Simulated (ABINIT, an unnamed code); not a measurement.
Planning a run of ABINIT 10.8.3 on Ba2H6Ru (Fm-3m). The input:

```
acell 3*1.0 Angstrom
rprim 
  -0.000000000000 4.033653720000 4.033653720000
  4.033653720000 -0.000000000000 4.033653720000
  4.033653720000 4.033653720000 -0.000000000000
ntypat 3
znucl 56 1 44
natom 9
typat 1 1 2 2 2 2 2 2 3
xred 
  0.750000000000 0.750000000000 0.750000000000
  0.250000000000 0.250000000000 0.250000000000
  0.785767060000 0.785767060000 0.214232940000
  0.214232940000 0.785767060000 0.214232940000
  0.785767060000 0.214232940000 0.214232940000
  0.214232940000 0.214232940000 0.785767060000
  0.785767060000 0.214232940000 0.785767060000
  0.214232940000 0.785767060000 0.785767060000
  0.000000000000 0.000000000000 0.000000000000
pp_dirpath "pseudos"
pseudos "Ba.upf, H.upf, Ru.upf"
ecut 40
ngkpt 2 2 2
nshiftk 1
shiftk 0 0 0
kptopt 1
chksymbreak 0
istwfk *1
occopt 1
irdwfk 1
optdriver 3
nband 85
ecuteps 3.6
inclvkb 2
awtr 1
symchi 1
indata_prefix "in"
outdata_prefix "out"
tmpdata_prefix "tmp"
```

```sh
OMP_NUM_THREADS=1 mpirun -n 4 abinit run.abi > log
```

Estimate wall time and host memory on 4 MPI ranks of Arm Neoverse N1, shared host.

It took 24 s; on shared hardware allow 12 s to 49 s. Peak host memory was 1.4 GiB.

[Paths, hosts, dates, memory and timing lines, banners, echoed tables and standing remarks are left out of the program output.]

[Logs are printed without paths, hosts, clocks, repeated set-up lines and the standing remarks that a program may print on its own settings, such as how far it seeks lower states.]

[Runs of the session that timed out or met a known fault of the program may be left out.]

[Hosts, paths, dates, database ids (printed as entryN), source tags and the programs' standing remarks are cut or masked in the printed files.]

[G0W0 gaps are taken among the corrected bands and points alone; a level outside them can change the order at an edge.]

[Where the unnamed code stands beside ABINIT at settings called matched, ABINIT's density can come from a denser mesh and the files from another edition; pairs whose starting gaps differed by over 0.03 eV were left out, so agreement reads better than it is.]
